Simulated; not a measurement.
# BaC2 after a short run at 150 K: unfolded bands

Wanted: the spectral function A(k,E) of BaC2 after a short run at 150 K along the parent's path. Spin–orbit coupling is left out of the bands unless a step names it.

Method: DFT, LDA, plane-wave PAW, default files, scalar-relativistic.

Most raw output is cut from this account.

### 1. The structure

It takes space group I4/mmm (No. 139, tetragonal). The conventional cell has a = 4.407 Å, b = 4.407 Å, c = 7.269 Å, α = 90.00°, β = 90.00°, γ = 90.00°. Ba has 10 C at 3.00 to 3.18 Å nearest. Nearest to C lie 1 C at 1.26 Å and 5 Ba at 3.00 to 3.18 Å. How the cell was made: md; 150 K. Farther neighbours are not listed.

### 2. Dynamics at 150 K

A short run with the thermostat set to 150 K, starting from rest and too brief to equilibrate, gives one displaced snapshot.

Contents of input.yaml:

```yaml
crystal:
  lattice:
    - [8.814084, 0.0, 0.0]
    - [0.0, 8.814084, 0.0]
    - [4.407042, -4.407042, 7.268986]
  atoms:
    - { symbol: Ba, position: [0.0, 0.0, 0.0] }
    - { symbol: Ba, position: [0.0, 0.0, 0.5] }
    - { symbol: Ba, position: [0.5, 0.0, 0.0] }
    - { symbol: Ba, position: [0.5, 0.0, 0.5] }
    - { symbol: Ba, position: [0.0, 0.5, 0.0] }
    - { symbol: Ba, position: [0.0, 0.5, 0.5] }
    - { symbol: Ba, position: [0.5, 0.5, 0.0] }
    - { symbol: Ba, position: [0.5, 0.5, 0.5] }
    - { symbol: C, position: [0.793504, 0.206496, 0.412992] }
    - { symbol: C, position: [0.793504, 0.206496, 0.912992] }
    - { symbol: C, position: [0.293504, 0.206496, 0.412992] }
    - { symbol: C, position: [0.293504, 0.206496, 0.912992] }
    - { symbol: C, position: [0.793504, 0.706496, 0.412992] }
    - { symbol: C, position: [0.793504, 0.706496, 0.912992] }
    - { symbol: C, position: [0.293504, 0.706496, 0.412992] }
    - { symbol: C, position: [0.293504, 0.706496, 0.912992] }
    - { symbol: C, position: [0.706496, 0.293504, 0.587008] }
    - { symbol: C, position: [0.706496, 0.293504, 0.087008] }
    - { symbol: C, position: [0.206496, 0.293504, 0.587008] }
    - { symbol: C, position: [0.206496, 0.293504, 0.087008] }
    - { symbol: C, position: [0.706496, 0.793504, 0.587008] }
    - { symbol: C, position: [0.706496, 0.793504, 0.087008] }
    - { symbol: C, position: [0.206496, 0.793504, 0.587008] }
    - { symbol: C, position: [0.206496, 0.793504, 0.087008] }
kpoints:
  mp_grid: { grid: [2, 2, 2] }
scf:
  occupations: { method: fermi_dirac, width: 0.02 }
  n_extra_bands: 18
hamiltonian:
  xc: lda
  pseudopotentials: { kind: paw }
output:
  forces: true
md:
  timestep: 1.0
  n_steps: 60
  ensemble: nvt_langevin
  temperature: 150
  seed: 16
```

The run is started by

```sh
$ dft run input.yaml --threads 2 --pin off --max-ram 6144MiB --backend cpu --events-out ev --progress --plain --runs-dir out
```

The job ended after 9.2 min (2 threads of Arm Neoverse V1, shared host; peak memory 1.2 GiB).

The trajectory, sampled:

| time (fs) | T (K) | potential (meV/atom) |
| --- | --- | --- |
| 0.0 | 0 | 0.0 |
| 4.0 | 17 | -0.7 |
| 8.0 | 21 | -0.2 |
| 12.0 | 31 | -0.6 |
| 16.0 | 29 | 0.0 |
| 20.0 | 42 | 0.0 |
| 24.0 | 43 | 0.5 |
| 28.0 | 48 | 0.6 |
| 32.0 | 54 | 1.5 |
| 36.0 | 70 | 1.7 |
| 40.0 | 72 | 2.8 |
| 44.0 | 85 | 2.5 |
| 48.0 | 78 | 3.6 |
| 52.0 | 82 | 3.7 |
| 56.0 | 102 | 3.6 |
| 60.0 | 94 | 4.8 |

Mean square displacement at the end: Ba 0.0017 Å², C 0.016 Å².

Positions (Å) and forces (eV/Å) at 60.0 fs:

```xyz
24
Lattice="8.814 0.000 0.000 0.000 8.814 0.000 4.407 -4.407 7.269" Properties=species:S:1:pos:R:3:forces:R:3 pbc="T T T"
Ba    0.066    0.025    0.041   -0.095    0.050   -0.016
Ba    2.208   -2.223    3.634   -0.035    0.060    0.145
Ba    4.424   -0.021   -0.011    0.062    0.188   -0.153
Ba    6.608   -2.189    3.620    0.068   -0.073    0.174
Ba    0.006    4.393   -0.009    0.023    0.023    0.092
Ba    2.185    2.209    3.683   -0.001    0.044   -0.300
Ba    4.386    4.378    0.008    0.001   -0.023    0.040
Ba    6.598    2.194    3.603    0.065    0.191    0.081
C     8.777    0.161    3.063    0.058   -0.223    0.825
C    11.100   -2.071    6.704   -0.028   -0.161    0.272
C     4.446    0.075    2.953   -0.113   -0.150   -0.010
C     6.641   -2.214    6.650   -0.071   -0.013    0.426
C     8.814    4.434    2.994   -0.161   -0.236   -0.707
C    10.922    2.144    6.613    0.021   -0.001   -0.335
C     4.324    4.359    3.053    0.089    0.130    0.362
C     6.755    2.356    6.707    0.554    0.497   -2.477
C     8.736   -0.087    4.308    0.082    0.136   -0.960
C     6.586    2.292    0.691    0.021   -0.106   -0.483
C     4.507    0.006    4.205   -0.060    0.057    0.124
C     2.257    2.191    0.645   -0.094   -0.036   -0.443
C     8.899    4.573    4.231    0.104    0.030    0.756
C     6.635    6.606    0.588    0.095    0.111    0.474
C     4.401    4.445    4.310   -0.027   -0.052   -0.353
C     2.068    6.504    0.604   -0.557   -0.444    2.466
```

The pair distribution g(r) has structure finer than the step of the table below, so its rows give means over 0.2 Å, whole bins alone (the curve runs from 0.0318 to 5.06 Å). Peaks (Å: height): C–C 1.24: 26.5, 3.91: 3.83, 4.74: 5.65; C–Ba 3.02: 7.63, 3.15: 11.5, 4.29: 2.40; Ba–Ba 4.42: 12.3, 4.80: 22.1.

From the last frames. Table of pair distribution g(r) by r; means over each step:

| r (Å) | C–C | C–Ba | Ba–Ba |
| --- | --- | --- | --- |
| 1.0 | 0 | 0 | 0 |
| 1.2 | 8.46 | 0 | 0 |
| 1.4 | 0.599 | 0 | 0 |
| 1.6 | 0 | 0 | 0 |
| 1.8 | 0 | 0 | 0 |
| 2.0 | 0 | 0 | 0 |
| 2.2 | 0 | 0 | 0 |
| 2.4 | 0 | 0 | 0 |
| 2.6 | 0 | 0 | 0 |
| 2.8 | 0 | 0.127 | 0 |
| 3.0 | 0 | 4.93 | 0 |
| 3.2 | 0 | 8.18 | 0 |
| 3.4 | 0 | 0.992 | 0 |
| 3.6 | 0 | 0 | 0 |
| 3.8 | 1.41 | 0 | 0 |
| 4.0 | 2.10 | 0 | 0 |
| 4.2 | 0.869 | 1.17 | 0.0958 |
| 4.4 | 2.06 | 0.384 | 5.67 |
| 4.6 | 3.12 | 0 | 0.519 |
| 4.8 | 4.00 | 0 | 9.25 |

Numbers from this step:

| Item | Value |
| --- | --- |
| free energy | -50118.7991 eV |
| Fermi energy | 5.111 eV |
| gap by band count | 1.513 eV |
| symmetry operations | 1 |

### 3. Effective bands

The supercell folds the bands of 8 small cells together. Projecting each state on the small cell's wave vectors undoes that and gives the initial-state part of what angle-resolved photoemission maps, without matrix elements.

Contents of input.yaml:

```yaml
crystal:
  lattice:
    - [8.814084, 0.0, 0.0]
    - [0.0, 8.814084, 0.0]
    - [4.407042, -4.407042, 7.268986]
  atoms:
    - { symbol: Ba, position: [0.0046191721, 0.0056398215, 0.005627871] }
    - { symbol: Ba, position: [0.0005280376, -0.0022581464, 0.499882753] }
    - { symbol: Ba, position: [0.5026458866, -0.0031536923, -0.0015210206] }
    - { symbol: Ba, position: [0.500676197, 0.0006828743, 0.4980511372] }
    - { symbol: Ba, position: [0.0012306621, 0.4977825634, -0.0011851482] }
    - { symbol: Ba, position: [-0.0054741988, 0.5039484239, 0.5066927123] }
    - { symbol: Ba, position: [0.4970865242, 0.4972884944, 0.0011522931] }
    - { symbol: Ba, position: [0.5006903374, 0.4967765534, 0.4957071424] }
    - { symbol: C, position: [0.7850890037, 0.2289501467, 0.4214472096] }
    - { symbol: C, position: [0.7982274592, 0.2261124414, 0.9222083922] }
    - { symbol: C, position: [0.3013033655, 0.2116116356, 0.4062021141] }
    - { symbol: C, position: [0.296021395, 0.2062110396, 0.9149014199] }
    - { symbol: C, position: [0.7940329722, 0.7090101393, 0.411918018] }
    - { symbol: C, position: [0.7843308721, 0.6981020188, 0.9097542551] }
    - { symbol: C, position: [0.2805374271, 0.7045837961, 0.4200652377] }
    - { symbol: C, position: [0.3050684362, 0.7286579748, 0.9227300162] }
    - { symbol: C, position: [0.6948745514, 0.2864699177, 0.5926235156] }
    - { symbol: C, position: [0.6997071444, 0.3076514103, 0.0951169293] }
    - { symbol: C, position: [0.22207455, 0.2899439235, 0.5785171206] }
    - { symbol: C, position: [0.2117018366, 0.2928615282, 0.0886651044] }
    - { symbol: C, position: [0.718592339, 0.8098513661, 0.5821205732] }
    - { symbol: C, position: [0.7122787869, 0.789913701, 0.080938452] }
    - { symbol: C, position: [0.202830999, 0.8008090617, 0.5929633114] }
    - { symbol: C, position: [0.1930745659, 0.7794927134, 0.083102804] }
kpoints:
  mp_grid: { grid: [4, 4, 4] }
scf:
  occupations: { method: fermi_dirac, width: 0.02 }
  n_extra_bands: 28
hamiltonian:
  xc: lda
  pseudopotentials: { kind: paw }
output:
  forces: true
  stress: true
  dos:
    projected:
      site_lists:
        Ba: [0, 1, 2, 3, 4, 5, 6, 7]
        C: [8, 9, 10, 11, 12, 13, 14, 15, 16, 17, 18, 19, 20, 21, 22, 23]
    de: 0.05
    e_range: [-30, 12]
    method: { smearing: { sigma: 0.1, scheme: gaussian } }
  eigenstates:
    kpoints:
      - [0.0, 0.0, 0.0]
      - [0.1, 0.1, 0.0]
      - [0.2, 0.2, 0.0]
      - [0.3, 0.3, 0.0]
      - [0.4, 0.4, 0.0]
      - [0.5, 0.5, 0.0]
      # [... 27 more points ...]
      - [0.474318, 0.0, 0.237159]
      - [-0.367576, 0.0, 0.316212]
    e_range: [-7.0, 6.0]
    unfold: { supercell_matrix: [[0, 2, 2], [2, 0, 2], [0, 2, 0]] }
```

Run time: 7 min. Hardware: 2 threads; peak memory 2.3 GiB; 14 min of CPU time.

Numbers from this step:

```yaml
free_energy: -50118.8004 eV
fermi_energy: 5.127 eV
pressure: -3.459 GPa
gap_on_the_k_mesh: 1.513 eV
zero_of_energy: valence-band maximum
share_of_occupied_states_in_no_projected_shell: 0.013 of the occupied states in the window
```

A(k,E), total over k along the path and E. Zero: valence-band maximum.

Ten even steps from '_' (0.0 eV⁻¹) to '@' (3.2 eV⁻¹), each cell a mean:
```
--..__..##==::....______..====++++==--::------========**%%--
::..--**++------____________::****::..--........==@@--..::--
::====++..____....__________::====++..::--::====**..______--
::::++--________::________::##======++::::--..====________::
++**==____________--____==##..__..==****==++****________....
@@**______________..**%%**..________--##@@@@%%==..______::__
__..==..__________::--..________________________--++++==..__
______--==______--::________________________________________
__________--====::__________________________________________
____________________________________________________________
____________________________________________________________
________________::==============++--__________..==========--
##==::::==**####==..______________..====++##****::::::....::
==**##%%**++**##%%@@@@@@**--..__..::++##++++####@@@@@@@@##--
**++++++==--..__________--**%%%%%%%%++--====____________::**
++========--==--..____________....____..--==..______________
______..........--======--::..__..::==--....------========++
________________________..--====--::__________..::__________
____________________________________________________________
____________________________________________________________
____________________________________________________________
____________________________________________________________
```
Columns: k along the path (Å⁻¹) from 0 to 4.30 (not evenly spaced); rows upwards: E (eV) from -5.92 to 6.25.

Peaks of A(k,E) at the labelled points: for each region the eleven nearest the zero at most, each over 6 % of that point's highest, and the highest may be left out; weight and spread sum the levels within three half widths or 0.3 eV, so near peaks share levels. Peaks of the spectral function, the first 40 of 56 rows:

```
point  weight on  E (eV)  A (1/eV)  weight near the peak  rms spread of levels (eV)
    Γ      total    -2.4     5.344                 0.902                       0.04
    Γ      total   -1.72     6.302                 1.053                      0.056
    Γ      total   -0.92     11.52                 1.964                      0.032
    Γ      total    3.24     11.97                 1.903                      0.006
    Γ      total    3.66     6.216                 0.954                          0
    Γ      total    4.36     2.294                 0.622                      0.113
    Γ      total    4.68     2.835                 0.648                      0.064
    Γ      total    5.32     1.887                   0.4                      0.072
    Γ      total    5.94     2.308                 0.674                      0.072
    Γ      total    6.06     2.127                 0.674                      0.072
    X      total   -2.54     4.536                 0.954                      0.057
    X      total   -1.68     0.415                  0.06                      0.105
    X      total   -1.24     6.085                  1.82                      0.135
    X      total   -0.96     6.268                 2.901                      0.207
    X      total   -0.72     6.342                 1.902                      0.116
    X      total    1.52     5.837                 0.977                      0.027
    X      total    5.32       2.7                 0.828                      0.105
    X      total     5.5     2.422                 0.853                      0.129
    X      total    5.78     0.531                 0.625                      0.234
    X      total    5.96     0.909                 0.287                      0.101
    X      total    6.06     0.773                 0.287                      0.101
    P      total      -3     4.487                 0.994                      0.074
    P      total   -1.16      11.3                 1.941                      0.031
    P      total   -0.06     5.735                 0.978                      0.056
    P      total    2.84     2.692                 1.693                      0.084
    P      total    2.96     6.161                 1.925                      0.112
    P      total     3.2     2.159                 1.652                      0.093
    N      total   -3.36     3.844                 0.984                      0.054
    N      total   -3.26     3.063                 0.984                      0.054
    N      total   -2.02     5.597                 0.955                      0.019
    N      total   -1.68     5.802                 1.009                      0.049
    N      total   -0.06     5.029                 0.969                      0.035
    N      total    4.48     3.449                 0.967                      0.076
    N      total    4.62     2.715                 0.967                      0.076
    N      total     5.1     3.383                 1.401                       0.09
    N      total    5.22     4.319                 1.883                      0.137
    N      total    5.32     3.854                 1.883                      0.137
    N      total    5.46      2.98                 1.443                      0.106
    M      total   -2.82     5.788                 0.937                      0.044
    M      total   -1.06      11.7                 1.948                      0.027
```

Edge weights, by row:

| state (among the solved points) | E (eV) | k1 | k2 | k3 | weight |
| --- | --- | --- | --- | --- | --- |
| valence top | 0 | 0 | 0.5 | 0.5 | 0.593 |
| valence top | 0 | 0 | 0.5 | 0 | 0.178 |
| valence top | 0 | 0.5 | 0 | 0 | 0.124 |
| valence top | 0 | 0.5 | 0.5 | 0.5 | 0.073 |
| conduction bottom | 1.513 | 0 | 0 | 0.5 | 0.91 |
| conduction bottom | 1.513 | 0.5 | 0.5 | 0 | 0.07 |

The DOS has structure finer than the step of the table below, so its rows give means over 2 eV, whole bins alone (the curve runs from -27.9 to 5.50 eV). Peaks (eV: height): total -26.0: 58.7, -12.4: 32.5, -11.1: 99.3, -1.3: 37.7; C 2p -3.1: 11.9, -1.6: 30.8, -1.3: 35.1, -0.1: 16.9; Ba 5p -11.1: 95.2; C 2s -12.4: 16.7, -10.6: 6.89, -3.1: 11.2, -0.1: 5.23; Ba 6s -12.3: 1.35, -3.2: 1.86, -1.9: 2.03, -0.1: 1.20.

* holds the states left over by the projection beside any projected weight of its own. DOS against E, zero at the valence-band maximum; means over each step; 7 of 8 lines; values in states/eV/cell:

```csv
E (eV),total,C 2p,Ba 5p,C 2s,Ba 6s,Ba 5d*,Ba 6p
-26,8.00,0.145,1.7e-4,0.00998,0.0889,0,0
-24,0,0,0,0,0,0,0
-22,0,0,0,0,0,0,0
-20,0,0,0,0,0,0,0
-18,0,0,0,0,0,0,0
-16,0,0,0,0,0,0,0
-14,0,0,0,0,0,0,0
-12,22.3,1.85,15.7,4.41,0.345,0.00643,0
-10,9.69,0.751,7.58,1.33,0.0104,0.0259,0
-8,0,0,0,0,0,0,0
-6,0,0,0,0,0,0,0
-4,3.68,1.69,0,1.58,0.276,0.0718,0.0504
-2,20.0,16.2,0,2.20,0.676,0.397,0.462
0,8.35,5.80,0,1.45,0.510,0.438,0.148
2,2.99,1.49,0,0.0224,0.0184,1.46,0.00158
4,12.2,4.93,0,0.127,0.313,6.87,0.0117
```

This run's widths, added to any smearing of the DOS itself: Gaussian 0.15 eV, Lorentzian 0.1 eV. Table of intensity by binding energy, zero at the valence-band maximum; values in % of the maximum within 13 eV:

```
binding energy (eV)  21.2 eV  40.8 eV  1253.6 eV  1486.7 eV  5950 eV
                 -1    0.667    0.541     0.0329     0.0294   0.0170
                  0     31.1     25.6       1.60       1.38    0.545
                  1     56.2     41.8      0.650      0.558    0.280
                  2     44.2     33.1      0.695      0.610    0.396
                  3     40.9     41.2       4.42       3.75     1.42
                  4    0.835    0.794     0.0863     0.0767   0.0438
                  5    0.280    0.282     0.0473     0.0447   0.0359
                  6    0.151    0.183     0.0520     0.0505   0.0458
                  7   0.0961    0.165     0.0728     0.0716   0.0680
                  8   0.0670    0.203      0.123      0.121    0.117
                  9   0.0495    0.368      0.271      0.269    0.262
                 10        -     1.60       1.26       1.25     1.22
                 11        -     84.9       83.1       83.1     82.9
                 12        -     14.3       5.16       4.88     3.88
                 13        -     1.86      0.838      0.806    0.694
                 14        -    0.310      0.179      0.175    0.163
                 15        -    0.146     0.0903     0.0887   0.0849
                 16        -   0.0882     0.0568     0.0560   0.0549
                 17        -   0.0605     0.0407     0.0401   0.0407
                 18        -   0.0447     0.0321     0.0318   0.0335
                 19        -   0.0349     0.0278     0.0276   0.0307
                 20        -   0.0283     0.0267     0.0265   0.0313
                 21        -   0.0239     0.0287     0.0286   0.0361
                 22        -   0.0211     0.0359     0.0358   0.0479
                 23        -   0.0200     0.0544     0.0545   0.0767
                 24        -   0.0227      0.112      0.112    0.163
                 25        -   0.0489      0.447      0.449    0.666
                 26        -     5.06       60.8       61.0     91.0
                 27        -   0.0435      0.414      0.416    0.618
```

Maxima picked by a test of local sharpness, so broad peaks and shoulders can be missing; peaks within 0.45 eV of a curve's cut are left out. Valence peaks, by row:

| photon energy (eV) | binding energy (eV) | height (% of the maximum within 13 eV) | main shell | its share (%) |
| --- | --- | --- | --- | --- |
| 21.2 | 3.072 | 41.59 | C 2p | 77.81 |
| 21.2 | 1.622 | 90.84 | C 2p | 97.72 |
| 21.2 | 1.272 | 100 | C 2p | 98.28 |
| 21.2 | 0.1723 | 49.62 | C 2p | 87.5 |
| 40.8 | 25.97 | 5.264 | Ba 5s | 64.82 |
| 40.8 | 12.37 | 46.59 | C 2s | 55.97 |
| 40.8 | 11.12 | 100 | Ba 5p | 91.6 |
| 40.8 | 3.072 | 41.87 | C 2p | 56.91 |
| 40.8 | 1.622 | 67.04 | C 2p | 97.49 |
| 40.8 | 1.272 | 73.58 | C 2p | 98.34 |
| 40.8 | 0.1723 | 40.8 | C 2p | 78.36 |
| 1254 | 25.97 | 63.19 | Ba 5s | 99.84 |
| 1254 | 12.37 | 17.03 | Ba 5p | 64.02 |
| 1254 | 11.12 | 100 | Ba 5p | 99.38 |
| 1254 | 3.072 | 4.499 | C 2s | 88.59 |
| 1487 | 25.97 | 63.46 | Ba 5s | 99.85 |
| 1487 | 12.37 | 16.09 | Ba 5p | 67.82 |
| 1487 | 11.12 | 100 | Ba 5p | 99.48 |
| 5950 | 25.97 | 94.64 | Ba 5s | 99.88 |
| 5950 | 12.37 | 12.8 | Ba 5p | 85.52 |
| 5950 | 11.12 | 100 | Ba 5p | 99.81 |

The intensity has structure finer than the step of the table below, so its rows give means over 1 eV, whole bins alone (the curve runs from -27.9 to 1.40 eV). Peaks (eV: height): C K -12.4: 12.2, -3.0: 31.2, -1.4: 99.8; C K, E along x -1.4: 143; C K, E along y -1.4: 142; C K, E along z -12.4: 34.8, -10.7: 20.4, -3.0: 85.1, -0.3: 110.

Shapes are the site's partial DOS without matrix elements, which overweights lines from ligand s bands. Table of intensity by emission energy less the core level's binding energy, zero at the valence-band maximum; means over each step; values in % of the unpolarised maximum:

```csv
emission energy less the core level's binding energy (eV),C K,"C K, E along x","C K, E along y","C K, E along z"
-27,0.0454,0.0428,0.0427,0.0508
-26,0.951,0.914,0.910,1.03
-25,0.0567,0.0535,0.0531,0.0635
-24,0.0107,0.00896,0.00895,0.0142
-23,0.00902,0.00707,0.00708,0.0129
-22,0.00918,0.00690,0.00692,0.0137
-21,0.0100,0.00726,0.00728,0.0155
-20,0.0113,0.00792,0.00795,0.0182
-19,0.0132,0.00885,0.00888,0.0220
-18,0.0160,0.0101,0.0101,0.0277
-17,0.0201,0.0117,0.0118,0.0369
-16,0.0273,0.0141,0.0142,0.0534
-15,0.0421,0.0179,0.0181,0.0904
-14,0.0927,0.0263,0.0267,0.225
-13,3.12,0.249,0.264,8.85
-12,7.01,0.958,1.01,19.1
-11,7.16,3.36,3.39,14.7
-10,1.48,0.282,0.306,3.84
-9,0.101,0.0569,0.0574,0.188
-8,0.0838,0.0613,0.0616,0.129
-7,0.0997,0.0804,0.0806,0.138
-6,0.145,0.118,0.119,0.197
-5,0.264,0.200,0.201,0.390
-4,1.89,0.558,0.578,4.53
-3,23.5,3.88,4.02,62.7
-2,52.6,71.1,70.9,15.8
-1,67.8,82.5,82.3,38.6
0,25.1,4.13,4.32,66.8
```

[end of part 1 of 2]

[Logs are printed without paths, hosts, clocks, repeated set-up lines and the standing remarks that a program may print on its own settings, such as how far it seeks lower states.]

[Hosts, paths, dates, database ids (printed as entryN), source tags and the programs' standing remarks are cut or masked in the printed files.]

[Maps of the electrostatic potential energy from the program leave out the sawtooth potential of an applied field or a dipole correction, so their vacuum need not be flat; work functions include it.]
